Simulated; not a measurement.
# P_Ca in CaO (Fm-3m), charge 0, part 2 of 2

One charge state (0) of a substitutional impurity in CaO (Fm-3m), run in a cell of 54 host atoms with 1 Ca taken out and 1 P put in.

Plane-wave PAW DFT, r2SCAN; relaxation and single points of a defect supercell.

So far. Step 2 (Relaxation, r2SCAN): Among the atoms that came to bonding distance: O44–P51 1.71 Å (from 2.40); O50–P51 1.71 Å (from 2.40).

**3. Single point**

Level of this step: plane-wave PAW DFT, r2SCAN; single point of a neutral defect supercell on the structure relaxed with r2SCAN; PAW set soft_1.

Defect states can disperse in a cell of this size, so the energy is taken again at a 2×2×2 shifted mesh, on the relaxed structure. This run also reports how far each state near the gap is spread, and the spin density at the nuclei.

The sampling is now a 2×2×2 shifted mesh.

Contents of q0_M1.point/input.yaml:

```yaml
crystal:
  checkpoint: "../q0_M1.relax.run"
  host: checkpoint
basis:
  ecutwfc: 500
  xc_grid: 2
hamiltonian:
  xc: r2scan
  pseudopotentials: { kind: paw, paw: { folder: soft_1 } }
kpoints:
  mp_grid: { grid: [2, 2, 2], shift: [0.5, 0.5, 0.5] }
magnetization:
  spin_polarized: true
  initial_magnetization: 1
  spin_locking: { lock_magnetization: hard }
scf:
  occupations: { method: fermi_dirac, width: 0.01 }
  max_iter: 100
output:
  forces: true
  eigenvalues: true
  charged_corrections:
    epsilon: 3.85
    static_epsilon: 16.67
    defect_position: [0.666667, 0.666667, 0.333333]
  eigenstates: { localisation: true }
  populations: true
  efg: {}
checkpoint:
  read: "../q0_M1.relax.run"
  write: "../q0_M1.point.run"
  compress: false
  write_wavefunctions: false
  write_every: 100000
```

The run is started by

```bash
> dft run input.yaml --threads 4 --pin off --max-ram 15073MiB --backend cpu --events-out ev --progress --plain --runs-dir out
```

Numbers of over 12 decimals in the logs are rounded to 6 here.

What it wrote:

```text
[...]
crystal.checkpoint: the structure is that of <dir>, a `relax` run, at its step 12: its result, under r2scan at a charge of 0 e; 54 atoms read, 0 with a starting moment; crystal.structure_sha256 for this input is
[...]
Crystal: 54 atoms, lattice volume = 744.345 Å³
Basis set: ecut = 500 eV, 18883 PW (Γ), exchange–correlation on 150×150×150 points (8 copies of the dense FFT grid, shifted against one another)
Bands: 268, of which v1, the nominal top of the filled ones, is band 214 counted from 1 (213 counted from 0)
Symmetry: 1 space group operations
[...]
k-points: 4 of 8 (time reversal used)
[...]
Stability of the state it starts from, as read at its close in the collinear treatment: not read, because the mixer in use, unlike msr1, does not test its closes by its own steps (another_mixer); its run was given moments
Starting moments: Σ|m| = 1 μB on 54 of 54 sites; this step starts from the density that it was given
[...]
SCF iter   8: F=-63571.421897 eV  HF=-63571.421897 eV  |F-HF|=4.26e-9  |Δ(HF+E_count)|=   1.93e-8  Δρ=9.94e-7 (↑9.87e-7 ↓9.94e-7)  dr2=2.05e-8  dr2_τ=3.86e-10  dr2_m=3.53e-10  M=1.000 μB ∫|m|=1.185 μB  ethr=2.26e-11  ⟨swp⟩=4.0  Hψ=5292  notcnv=0
SCF 1 converged in 8 iterations: F = -63571.421897 eV  dr2 = 2.05e-8
[...]
this state was not tested for a lower state beside it, because the mixer in use, unlike msr1, does not test its closes by its own steps (another_mixer; see scf.mixing.algorithm and scf.lower_state_search)
SCF converged after 8 iterations
Magnetization: 1.0000 μB (214.0000 up, 213.0000 down)
Absolute magnetization: 1.1898 μB (∫|ρ↑−ρ↓|, with the PAW one-centre terms)
[...]
Per-site moments (μB) at R_I (Å): [(0.000958133, 0.961443), (0.00119335, 0.967770), (2.0258725612182524e-5, 0.988682), [... 51 left out ...]
Free energy (F): -63571.421897 eV
[...]
Internal energy: -63571.421897 eV  (E = F + TS)
E sigma→0 (E₀):  -63571.421897 eV
Fermi energy:    10.753640 (↑ 10.949313, ↓ 9.743767) eV
[...]
--- Forces (eV/Å), atoms counted from 1 ---
  atom   1  Ca    -0.01678679    -0.00819207    -0.02595112
  atom   2  O     -0.01434443    -0.00644015     0.00144569
  [... 18 atoms left out ...]
  atom  21  Ca     0.00209418     0.01729565    -0.00126883
  [... 6 atoms left out ...]
  atom  28  O     -0.00590649     0.00034094    -0.00432998
  [... 3 atoms left out ...]
  atom  32  O     -0.03107680    -0.02426447    -0.00325362
  atom  33  Ca    -0.00137296    -0.00544342    -0.00841342
  atom  34  O      0.00957609    -0.00112753     0.01557808
  atom  35  Ca    -0.00431969     0.00209636     0.00669998
  [... 8 atoms left out ...]
  atom  44  O     -0.05837399    -0.01594792    -0.01029886
  [... 1 atom left out ...]
  atom  46  O     -0.00713744     0.02002935     0.02653595
  [... 3 atoms left out ...]
  atom  50  O      0.01036054     0.01939031     0.06290670
  atom  51  P      0.03956618     0.00216662    -0.03536489
  [... 3 atoms left out ...]
  max |Σ_I F_I| component: 2.95e-2 eV/Å
--- PAW observables at the nuclei: V_zz in 10²¹ V/m², potentials from the cell's mean, atoms counted from 1 ---
  [... 40 lines on atoms farther from the defect left out ...]
  atom  21  Ca V_zz =    -1.408297   η = 0.8239   by run symmetry: allowed
            electrostatic potential = -2216.743455 V   contact ρ = 41613.921108 e/Å³   contact ρ_s (e/Å³): all electrons -0.012574, valence -0.013214
  [... 12 lines on atoms farther from the defect left out ...]
  atom  28  O  V_zz =    -0.776707   η = 0.3919   by run symmetry: allowed
[...]
atom  32  O  V_zz =    -1.969889   η = 0.1249   by run symmetry: allowed
[...]
atom  33  Ca V_zz =    -1.346241   η = 0.9267   by run symmetry: allowed
[...]
atom  34  O  V_zz =    -0.745482   η = 0.4467   by run symmetry: allowed
[...]
atom  35  Ca V_zz =    +1.455709   η = 0.5818   by run symmetry: allowed
[...]
atom  44  O  V_zz =    +8.579580   η = 0.1128   by run symmetry: allowed
[...]
atom  46  O  V_zz =    -1.975033   η = 0.1234   by run symmetry: allowed
[...]
atom  50  O  V_zz =    +8.607089   η = 0.1109   by run symmetry: allowed
[...]
atom  51  P  V_zz =   -11.795698   η = 0.9299   by run symmetry: allowed
[...]
--- Band table (eV; the first three rows and the last of 8) ---
[...]
[... further k-points left out ...]
--- Löwdin populations: 54 sites ---
  site symbol       q [e]    m [muB]
     0     Ca      8.3270    -0.0001
     1      O      7.3647     0.0008
  [... 18 atoms left out ...]
    20     Ca      8.3354    -0.0002
  [... 6 atoms left out ...]
    27      O      7.3533    -0.0029
  [... 3 atoms left out ...]
    31      O      7.3318     0.0882
    32     Ca      8.3356    -0.0002
    33      O      7.3534    -0.0029
    34     Ca      8.3327    -0.0003
  [... 8 atoms left out ...]
    43      O      7.0074     0.0700
  [... 1 atom left out ...]
    45      O      7.3319     0.0880
  [... 3 atoms left out ...]
    49      O      7.0067     0.0697
    50      P      4.3832     0.6610
  [... 3 atoms left out ...]
  spilling = 0.018355 (of n_electrons = 427.000000)
```

It took 4.6 min on 4 threads of Arm Neoverse V1, shared host; peak memory 5.2 GiB; 17 min of CPU time.

Reading the cycles: dr2 is the Hartree energy of the density residual (eV), the measure of convergence; HF is the Harris–Foulkes estimate of the energy, which meets the free energy F at convergence.

Under r2SCAN at a 2×2×2 shifted mesh the largest force component on this structure is 0.06 eV/Å.

From eigenstates.tsv, first k-point; energies on the run's zero. The participation number counts the atoms that a state is spread over, of 54; bands count from 0.

| spin | band | energy (eV) | occupation | participation | largest share on | share |
| --- | --- | --- | --- | --- | --- | --- |
| down | 207 | 7.063 | 1.00 | 8.6 | O28 | 0.23 |
| down | 208 | 7.143 | 1.00 | 15.2 | O34 | 0.14 |
| down | 209 | 7.153 | 1.00 | 17.7 | O46 | 0.12 |
| down | 210 | 7.301 | 1.00 | 21.7 | O46 | 0.09 |
| down | 211 | 7.347 | 1.00 | 15.5 | O34 | 0.11 |
| down | 212 | 8.011 | 1.00 | 7.1 | P51 | 0.22 |
| down | 213 | 11.433 | 0.00 | 4.6 | P51 | 0.43 |
| down | 214 | 12.066 | 0.00 | 43.4 | Ca7 | 0.05 |
| down | 215 | 12.098 | 0.00 | 41.8 | Ca13 | 0.04 |
| down | 216 | 12.181 | 0.00 | 42.1 | Ca41 | 0.04 |
| down | 217 | 12.502 | 0.00 | 41.9 | Ca7 | 0.04 |
| up | 208 | 7.084 | 1.00 | 15.8 | O34 | 0.14 |
| up | 209 | 7.117 | 1.00 | 18.6 | O28 | 0.13 |
| up | 210 | 7.278 | 1.00 | 21.7 | O28 | 0.09 |
| up | 211 | 7.301 | 1.00 | 20.3 | O46 | 0.09 |
| up | 212 | 7.722 | 1.00 | 8.1 | P51 | 0.18 |
| up | 213 | 10.032 | 1.00 | 3.9 | P51 | 0.46 |
| up | 214 | 12.046 | 0.00 | 43.1 | Ca7 | 0.05 |
| up | 215 | 12.089 | 0.00 | 42.0 | Ca13 | 0.04 |
| up | 216 | 12.150 | 0.00 | 42.4 | Ca41 | 0.04 |
| up | 217 | 12.477 | 0.00 | 42.2 | P51 | 0.04 |
| up | 218 | 12.571 | 0.00 | 40.6 | P51 | 0.05 |

Under r2SCAN at the first k-point of a 2×2×2 shifted mesh, the highest filled state is spin up, spread over 4 of 54 atoms, and the lowest empty one, 1.40 eV above it, is spin down, spread over 5 of 54 atoms.

Löwdin populations of the atoms near the centre, and their excess over far atoms of the same element, which can also hold differences between inequivalent host sites (the log counts sites from 0):

| atom | distance from the centre (Å) | electrons | excess |
| --- | --- | --- | --- |
| P51 | 0.63 | 4.383 | - |
| O50 | 2.14 | 7.007 | -0.360 |
| O44 | 2.15 | 7.007 | -0.359 |
| O34 | 2.57 | 7.353 | -0.013 |
| O28 | 2.57 | 7.353 | -0.013 |
| O32 | 2.70 | 7.332 | -0.035 |
| O46 | 2.71 | 7.332 | -0.035 |
| Ca35 | 3.23 | 8.333 | -0.002 |

The largest moments in the atoms' spheres: P51 0.16, O32 0.10, O46 0.10, O44 0.07, O50 0.06, Ca19 0.00 μB.

Isotropic hyperfine couplings from the contact spin densities (Fermi contact term with core polarisation, no dipolar part), the largest:

| atom | isotope | distance from the centre (Å) | contact spin density (e/Å³) | A (MHz) |
| --- | --- | --- | --- | --- |
| P51 | 31P | 0.63 | 1.51 | 404.7 |
| O32 | 17O | 2.70 | 0.661 | -59.4 |
| O46 | 17O | 2.71 | 0.659 | -59.2 |
| O44 | 17O | 2.15 | 0.226 | -20.3 |
| O50 | 17O | 2.14 | 0.224 | -20.1 |
| Ca11 | 43Ca | 4.88 | 0.140 | -6.3 |
| Ca19 | 43Ca | 4.87 | 0.140 | -6.3 |
| O28 | 17O | 2.57 | -0.0405 | 3.6 |
| O34 | 17O | 2.57 | -0.0399 | 3.6 |
| Ca49 | 43Ca | 3.41 | -0.0480 | 2.1 |

From the caveats of place-levels on the r2SCAN run of this state at a 2×2×2 shifted mesh, each cut to its opening words:

- charge 0 (1 μB): its alignment with the host at atomic sites is doubtful: the cell is too small to show whether the defect's potential has decayed: take a larger one
- charge 0 (1 μB): flagged: stability check not made

**4. What came out**

| Property | Result |
| --- | --- |
| charge | 0 |
| total moment | 1.00 μB, locked in the input |
| energy gained in the first finished relaxation of this state as set up | 2.45 eV, from the randomly displaced start |
| largest displacement from the ideal sites | 0.62 Å |
| neighbours of P51 | O 1.71, O 1.71, O 2.79, O 2.79, Ca 2.98, O 3.04, O 3.05 Å |
| move of P51 off its site | 0.62 Å |
| highest filled state at the first k-point | spin up, spread over 4 of 54 atoms |
| lowest empty state at the first k-point | 1.40 eV above it, spin down, spread over 5 of 54 atoms |
| largest contact hyperfine coupling | 405 MHz (31P, P51) |

At charge 0 the cell relaxes by 2.45 eV from its start (a figure that depends in part on that start) in its first finished relaxation; after the last one (r2SCAN) atoms stand up to 0.62 Å from the ideal sites; at the first k-point the highest filled state is spread over 4 of 54 atoms and the lowest empty one lies 1.40 eV above it. place-levels (r2SCAN) holds charge 0 at 1 μB, and puts (+1/0) at 3.77 eV (no change of the lowest state) and (0/−1) at 3.43 eV (no change of the lowest state) above the valence top, with a gap of 4.20 eV. The energy fell by 2.447 eV from the randomly displaced start; against the sites as typed, P51 ends farthest off, by 0.62 Å, once the mean shift is taken out. P51 ends 0.63 Å from where it was put, so the defect's name tells the start alone. Keep in mind: r2SCAN makes the gap too small and tends to spread out bound carriers.

[Logs are printed without paths, hosts, clocks, repeated set-up lines and the standing remarks that a program may print on its own settings, such as how far it seeks lower states.]

[Hosts, paths, dates, database ids (printed as entryN), source tags and the programs' standing remarks are cut or masked in the printed files.]

[A defect's name tells the site on which it was built; relaxed atoms can leave that site.]

[For some hosts the program warned that the k-mesh of the response run may be too coarse for force constants and the static dielectric constant; such warnings are not shown here.]
